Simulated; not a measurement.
## HgS (Cinnabar): the gap up the ladder of methods

Wanted: a ladder of band gaps for HgS (Cinnabar), from density functionals to G0W0.

Calculated with an electronic-structure code; density functionals, hybrids and G0W0, plane waves, PAW.

Report form: the programs' logs are mostly left out.

In doubt: masses and optical values from hybrid runs of this build are listed as unsure (steps 10, 11), which bears on the screening that GW takes from such a start.

**1. The structure**

Symmetry: P3_221, No. 154, trigonal system. Conventional cell: a = 4.145 Å, b = 4.145 Å, c = 9.496 Å, α = 90.00°, β = 90.00°, γ = 120.00°. Nearest to Hg lie 2 S at 2.37 Å. Nearest to S lie 2 Hg at 2.37 Å. Farther neighbours and most contacts between anions are not listed.

The cell and positions come from the Crystallography Open Database and are kept as given unless a step says otherwise. Spin-orbit coupling is left out unless a step names it. The default PAW set here is soft_2. Its files were made with PBE.

**2. LDA on the 6×6×4 mesh**

This step: DFT, LDA, plane waves, PAW.

Input file input.yaml:

```yaml
crystal:
  lattice:
    - [4.145, 0.0, 0.0]
    - [-2.0725, 3.5896752987, 0.0]
    - [0.0, 0.0, 9.496]
  atoms:
    - { symbol: Hg, position: [0.7198, 0.0, 0.6666666667] }
    - { symbol: Hg, position: [0.0, 0.7198, 0.3333333333] }
    - { symbol: Hg, position: [0.2802, 0.2802, 0.0] }
    - { symbol: S, position: [0.4889, 0.0, 0.1666666667] }
    - { symbol: S, position: [0.0, 0.4889, 0.8333333333] }
    - { symbol: S, position: [0.5111, 0.5111, 0.5] }
kpoints:
  mp_grid: { grid: [6, 6, 4] }
  band_path:
    path:
      - [0.0, 0.0, 0.0]
      - [0.5, 0.0, 0.0]
      - [0.33333333, 0.33333333, 0.0]
      - [0.0, 0.0, 0.5]
      - [0.5, 0.0, 0.5]
      - [0.33333333, 0.33333333, 0.5]
      - [0.0, 0.0, 0.3]
    npoints: 1
hamiltonian:
  xc: lda
scf:
  occupations: { method: fixed }
  n_extra_bands: 6
output:
  eigenvalues: true
```

The run is started by

```bash
> dft run input.yaml --threads 3 --pin off --max-ram 92160MiB --backend cuda --events-out ev --progress --plain --runs-dir out --devices 1 --max-vram 13GiB  # rebuilt from the run's record
```

The job ended after 4.2 s (1 × NVIDIA H100 80GB HBM3 (shared by 6 runs) with 3 threads of AMD EPYC 7R13 (Zen 3), shared host; peak memory 0.92 GiB; 4 s of CPU time).

This step gave:

```
gap                  : 1.286 eV
valence top at       : k = (0.000, 0.000, 0.300)
conduction bottom at : Γ
least direct gap     : 1.320 eV
```

Over mesh and listed points the gap is 1.286 eV, from k = (0.000, 0.000, 0.300) to k = Γ. The least direct gap found is 1.320 eV, at k = Γ.

**3. PBEsol on the 6×6×4 mesh**

This step: DFT, PBEsol, plane waves, PAW.

input.yaml: that of step 2 with these lines changed.

```diff
@@ -25,3 +25,3 @@
 hamiltonian:
-  xc: lda
+  xc: pbesol
 scf:
```

Run time: 4.7 s. Hardware: 1 × NVIDIA H100 80GB HBM3 (shared by 6 runs) with 3 threads; peak memory 0.94 GiB; 4.9 s of CPU time.

Numbers from this step:

| Item | Value |
| --- | --- |
| gap | 1.347 eV |
| valence top at | k = (0.000, 0.000, 0.300) |
| conduction bottom at | Γ |
| least direct gap | 1.382 eV |

Over mesh and listed points the gap is 1.347 eV, from k = (0.000, 0.000, 0.300) to k = Γ. The least direct gap found is 1.382 eV, at k = Γ. PBEsol against LDA: 1.347 − 1.286 = +0.061 eV, with the same mesh, files and cutoff, and both edges at the same k points.

**4. PBE on the 6×6×4 mesh**

Levels along a band path and on the mesh show where this functional puts the band edges.

This step: DFT, PBE, plane waves, PAW.

Input file input.yaml:

```yaml
crystal:
  lattice:
    - [4.145, 0.0, 0.0]
    - [-2.0725, 3.5896752987, 0.0]
    - [0.0, 0.0, 9.496]
  atoms:
    - { symbol: Hg, position: [0.7198, 0.0, 0.6666666667] }
    - { symbol: Hg, position: [0.0, 0.7198, 0.3333333333] }
    - { symbol: Hg, position: [0.2802, 0.2802, 0.0] }
    - { symbol: S, position: [0.4889, 0.0, 0.1666666667] }
    - { symbol: S, position: [0.0, 0.4889, 0.8333333333] }
    - { symbol: S, position: [0.5111, 0.5111, 0.5] }
kpoints:
  mp_grid: { grid: [6, 6, 4] }
  band_path:
    path:
      - [[0.0, 0.0, 0.0], [0.5, 0.0, 0.0], [0.33333333, 0.33333333, 0.0], [0.0, 0.0, 0.0], [0.0, 0.0, 0.5], [0.5, 0.0, 0.5], [0.33333333, 0.33333333, 0.5], [0.0, 0.0, 0.5]]
      - [[0.5, 0.0, 0.5], [0.5, 0.0, 0.0]]
      - [[0.33333333, 0.33333333, 0.5], [0.33333333, 0.33333333, 0.0]]
    npoints: 10
hamiltonian:
  xc: pbe
scf:
  occupations: { method: fermi_dirac, width: 0.02 }
  n_extra_bands: 6
output:
  eigenvalues: true
  write_density: true
  write_potential: true
  elf: true
  volumetric_format: npy
```

The job ended after 6.9 s (1 × NVIDIA H100 80GB HBM3 (shared by 6 runs) with 3 threads; peak memory 0.94 GiB).

Numbers from this step:

* gap: 1.414 eV
* valence top at: k = (0.000, 0.000, 0.300)
* conduction bottom at: Γ
* least direct gap: 1.448 eV

Over mesh and path the gap is 1.414 eV, from k = (0.000, 0.000, 0.300) to k = Γ. The least direct gap found is 1.448 eV, at k = Γ. PBE against PBEsol: 1.414 − 1.347 = +0.067 eV, with the same mesh, files and cutoff, and both edges at the same k points.

**5. PBE+SOC on the 6×6×4 mesh**

This run has two-component orbitals with spin-orbit coupling.

This step: DFT, PBE with spin-orbit coupling, plane waves, PAW.

input.yaml, the sections that differ from step 4:

```yaml
kpoints:
  mp_grid: { grid: [6, 6, 4] }
  band_path:
    path:
      - [0.0, 0.0, 0.0]
      - [0.5, 0.0, 0.0]
      - [0.33333333, 0.33333333, 0.0]
      - [0.0, 0.0, 0.5]
      - [0.5, 0.0, 0.5]
      - [0.33333333, 0.33333333, 0.5]
      - [0.0, 0.0, 0.3]
    npoints: 1
scf:
  occupations: { method: fixed }
  n_extra_bands: 12
magnetization:
  noncollinear: true
  spin_orbit: true
output:
  eigenvalues: true
# crystal, hamiltonian: as in step 4
```

The job ended after 11 s (1 × NVIDIA H100 80GB HBM3 (shared by 6 runs) with 3 threads; peak memory 0.98 GiB).

This step gave:

| Item | Value |
| --- | --- |
| gap | 1.404 eV |
| valence top at | k = (0.000, 0.000, 0.300) |
| conduction bottom at | Γ |
| least direct gap | 1.447 eV |

Over mesh and listed points the gap is 1.404 eV, from k = (0.000, 0.000, 0.300) to k = Γ. The least direct gap found is 1.447 eV, at k = Γ. PBE+SOC against PBE: 1.404 − 1.414 = −0.010 eV, with the same mesh, set of files (read in its fully relativistic form for the spin-orbit run) and cutoff, and both edges at the same k points. The spin-orbit run sees mesh and listed points alone, so its gap is an upper bound: the coupling can move an edge off these points, the more so as this crystal has no centre of inversion, and the change over the zone, its sign included where it is small, is not known.

**6. HSE06 on the 6×6×2 mesh**

HSE06 mixes in a quarter of exact exchange at short range.

This step: DFT, HSE06, plane waves, PAW.

input.yaml: that of step 5 with these lines changed.

```diff
@@ -13,3 +13,3 @@
 kpoints:
-  mp_grid: { grid: [6, 6, 4] }
+  mp_grid: { grid: [6, 6, 2] }
   band_path:
@@ -25,9 +25,6 @@
 hamiltonian:
-  xc: pbe
+  xc: hse06
 scf:
   occupations: { method: fixed }
-  n_extra_bands: 12
-magnetization:
-  noncollinear: true
-  spin_orbit: true
+  n_extra_bands: 6
 output:
```

It took 33 s on 1 × NVIDIA H100 80GB HBM3 (shared by 6 runs) with 3 threads; peak memory 1.5 GiB; 47 s of CPU time.

This step gave:

| Item | Value |
| --- | --- |
| gap | 2.275 eV |
| valence top at | k = (0.000, 0.000, 0.300) |
| conduction bottom at | Γ |
| least direct gap | 2.305 eV |
| exact-exchange fraction | 0.25 |

Over mesh and listed points the gap is 2.275 eV, from k = (0.000, 0.000, 0.300) to k = Γ. The least direct gap found is 2.305 eV, at k = Γ. On the 6×6×2 mesh alone the same run gives 2.305 eV, so that mesh misses an edge of HSE06: 2.305 − 2.275 = +0.030 eV. HSE06 against PBE: 2.275 − 1.414 = +0.861 eV. The runs also differ in mesh (6×6×4 and 6×6×2), so how much of this comes from the functional alone is not known.

**7. PBE0 on the 6×6×2 mesh**

PBE0 mixes in a quarter of exact exchange at all distances.

This step: DFT, PBE0, plane waves, PAW.

input.yaml: that of step 6 with these lines changed.

```diff
@@ -25,3 +25,3 @@
 hamiltonian:
-  xc: hse06
+  xc: pbe0
 scf:
```

Elapsed: 25 s, on 1 × NVIDIA H100 80GB HBM3 (shared by 6 runs) with 3 threads; peak memory 1.5 GiB; 44 s of CPU time.

This step gave:

```
gap                     : 2.938 eV
valence top at          : k = (0.000, 0.000, 0.300)
conduction bottom at    : Γ
least direct gap        : 2.970 eV
exact-exchange fraction : 0.25
```

Over mesh and listed points the gap is 2.938 eV, from k = (0.000, 0.000, 0.300) to k = Γ. The least direct gap found is 2.970 eV, at k = Γ. On the 6×6×2 mesh alone the same run gives 2.970 eV, so that mesh misses an edge of PBE0: 2.970 − 2.938 = +0.032 eV. PBE0 against HSE06: 2.938 − 2.275 = +0.663 eV, with the same mesh, files and cutoff, and both edges at the same k points.

**8. DDH-PBE0 on the 6×6×2 mesh**

The input asks for a share of exact exchange of one over the crystal's ε∞, which the program works out first.

This step: DFT, dielectric-dependent PBE0 (fraction 1/eps_inf of PBE), plane waves, PAW.

input.yaml: that of step 7 with these lines changed.

```diff
@@ -12,2 +12,3 @@
     - { symbol: S, position: [0.5111, 0.5111, 0.5] }
+  host: atoms
 kpoints:
@@ -25,3 +26,6 @@
 hamiltonian:
-  xc: pbe0
+  xc:
+    exchange: pbe
+    correlation: pbe
+    exx: { coeff: inverse_dielectric }
 scf:
@@ -31 +35,5 @@
   eigenvalues: true
+  write_density: true
+  write_potential: true
+  elf: true
+  volumetric_format: npy
```

Run time: 82 s. Hardware: 1 × NVIDIA H100 80GB HBM3 (shared by 6 runs) with 3 threads; peak memory 2.6 GiB; 2.9 min of CPU time.

Numbers from this step:

- gap: 2.116 eV
- valence top at: k = (0.000, 0.000, 0.300)
- conduction bottom at: Γ
- least direct gap: 2.149 eV
- exact-exchange fraction: 0.1192

Over mesh and listed points the gap is 2.116 eV, from k = (0.000, 0.000, 0.300) to k = Γ. The least direct gap found is 2.149 eV, at k = Γ. On the 6×6×2 mesh alone the same run gives 2.149 eV, so that mesh misses an edge of DDH-PBE0: 2.149 − 2.116 = +0.033 eV. DDH-PBE0 against PBE0: 2.116 − 2.938 = −0.822 eV, with the same mesh, files and cutoff, and both edges at the same k points.

**9. G0W0@PBE, 6×6×2 mesh, 907 empty bands, screening to 200 eV**

G0W0 replaces the xc potential by a self-energy built once from the orbitals of the start. Levels are corrected in the window of bands that the input names, at points of the mesh.

This step: G0W0 on PBE, plane waves, PAW.

Input file input.yaml:

```yaml
crystal:
  lattice:
    - [4.145, 0.0, 0.0]
    - [-2.0725, 3.5896752987, 0.0]
    - [0.0, 0.0, 9.496]
  atoms:
    - { symbol: Hg, position: [0.7198, 0.0, 0.6666666667] }
    - { symbol: Hg, position: [0.0, 0.7198, 0.3333333333] }
    - { symbol: Hg, position: [0.2802, 0.2802, 0.0] }
    - { symbol: S, position: [0.4889, 0.0, 0.1666666667] }
    - { symbol: S, position: [0.0, 0.4889, 0.8333333333] }
    - { symbol: S, position: [0.5111, 0.5111, 0.5] }
kpoints:
  mp_grid: { grid: [6, 6, 2] }
hamiltonian:
  xc: pbe
scf:
  occupations: { method: fixed }
gw:
  n_empty_bands: 907
  ecut_chi: 200.0
  qp_bands: [v2, c2]
  qp_kpoints: band_edges
  screening: { model: contour_deformation }
```

Wall time 2.7 min (1 × NVIDIA H100 80GB HBM3 (shared by 6 runs) with 3 threads); peak memory 3.5 GiB; 4.4 min of CPU time.

This step gave:

| Property | Result |
| --- | --- |
| bands summed | 946 |
| RPA ε∞ on this mesh (eigenvalues) | 7.292, 7.292, 9.527 |
| plane waves in the screening matrix | 897 |
| G0W0 gap over the corrected points | 2.235 eV |
| k of the valence top | 0, 0, 0 |
| k of the conduction bottom | 0, 0, 0 |
| starting gap on the mesh | 1.448 eV |
| Z at the valence top | 0.7445 |
| Z at the conduction bottom | 0.7736 |
| least direct G0W0 gap over the corrected points | 2.235 eV |

Over 13 of 14 irreducible mesh points the G0W0 gap is 2.235 eV, direct, at k = Γ. The PBE gap of this run on the mesh is 1.448 eV. The two states that bound the G0W0 gap lie that far apart at the start, so the correction of the gap is 2.235 − 1.448 = +0.787 eV.

**10. G0W0@HSE06, 6×6×2 mesh, 421 empty bands, screening to 120 eV**

This step: G0W0 on HSE06, plane waves, PAW.

input.yaml: that of step 9 with these lines changed.

```diff
@@ -15,3 +15,3 @@
 hamiltonian:
-  xc: pbe
+  xc: hse06
 scf:
@@ -19,4 +19,4 @@
 gw:
-  n_empty_bands: 907
-  ecut_chi: 200.0
+  n_empty_bands: 421
+  ecut_chi: 120
   qp_bands: [v2, c2]
```

The job ended after 80 s (1 × NVIDIA H100 80GB HBM3 (shared by 6 runs) with 3 threads; peak memory 2.3 GiB).

This step gave:

```
bands summed                                    : 460
RPA ε∞ on this mesh (eigenvalues)               : 5.618, 5.618, 6.909
plane waves in the screening matrix             : 425
G0W0 gap over the corrected points              : 2.670 eV
k of the valence top                            : 0, 0, 0
k of the conduction bottom                      : 0, 0, 0
starting gap on the mesh                        : 2.305 eV
Z at the valence top                            : 0.7782
Z at the conduction bottom                      : 0.8067
least direct G0W0 gap over the corrected points : 2.670 eV
```

Over 13 of 14 irreducible mesh points the G0W0 gap is 2.670 eV, direct, at k = Γ. The HSE06 gap of this run on the mesh is 2.305 eV. The two states that bound the G0W0 gap lie that far apart at the start, so the correction of the gap is 2.670 − 2.305 = +0.365 eV. G0W0@HSE06 against G0W0@PBE with 460 bands (a further run, in the table below): 2.670 − 2.225 = +0.445 eV, with the same mesh, files and cutoffs, and both edges at the same k points.

**11. G0W0@PBE0, 6×6×2 mesh, 421 empty bands, screening to 120 eV**

This step: G0W0 on PBE0, plane waves, PAW.

input.yaml: that of step 10 with these lines changed.

```diff
@@ -15,3 +15,3 @@
 hamiltonian:
-  xc: hse06
+  xc: pbe0
 scf:
```

The job ended after 79 s (1 × NVIDIA H100 80GB HBM3 (shared by 6 runs) with 3 threads; peak memory 2.3 GiB).

Numbers from this step:

| Property | Result |
| --- | --- |
| bands summed | 460 |
| RPA ε∞ on this mesh (eigenvalues) | 5.104, 5.104, 6.153 |
| plane waves in the screening matrix | 425 |
| G0W0 gap over the corrected points | 2.846 eV |
| k of the valence top | 0, 0, 0 |
| k of the conduction bottom | 0, 0, 0 |
| starting gap on the mesh | 2.970 eV |
| Z at the valence top | 0.7929 |
| Z at the conduction bottom | 0.8197 |
| least direct G0W0 gap over the corrected points | 2.846 eV |

Over 13 of 14 irreducible mesh points the G0W0 gap is 2.846 eV, direct, at k = Γ. The PBE0 gap of this run on the mesh is 2.970 eV. The two states that bound the G0W0 gap lie that far apart at the start, so the correction of the gap is 2.846 − 2.970 = −0.124 eV. G0W0@PBE0 against G0W0@HSE06 with 460 bands: 2.846 − 2.670 = +0.176 eV, with the same mesh, files and cutoffs, and both edges at the same k points. The program's warnings for this run: coarse exchange mesh.

(Part 1 of 2 ends here.)

[Paths, hosts, dates, memory and timing lines, banners, echoed tables and standing remarks are left out of the program output.]

[Logs are printed without paths, hosts, clocks, repeated set-up lines and the standing remarks that a program may print on its own settings, such as how far it seeks lower states.]

[Runs of the session that timed out or met a known fault of the program may be left out.]

[Cells called generated may have been cut or substituted from an entry of the Crystallography Open Database or the Materials Project.]

[Hosts, paths, dates, database ids (printed as entryN), source tags and the programs' standing remarks are cut or masked in the printed files.]

[Where an RPA ε∞ is given, it is that of the G0W0 mesh and is not shown converged in it. Names of k-points follow the symmetry that the program found, which can be lower than the space group named. Band edges on a path are those of the sampled points; other points can move an edge, and change direct to indirect where valleys lie close.]

[Hybrid gaps are those of their k-mesh and are not shown converged in it.]
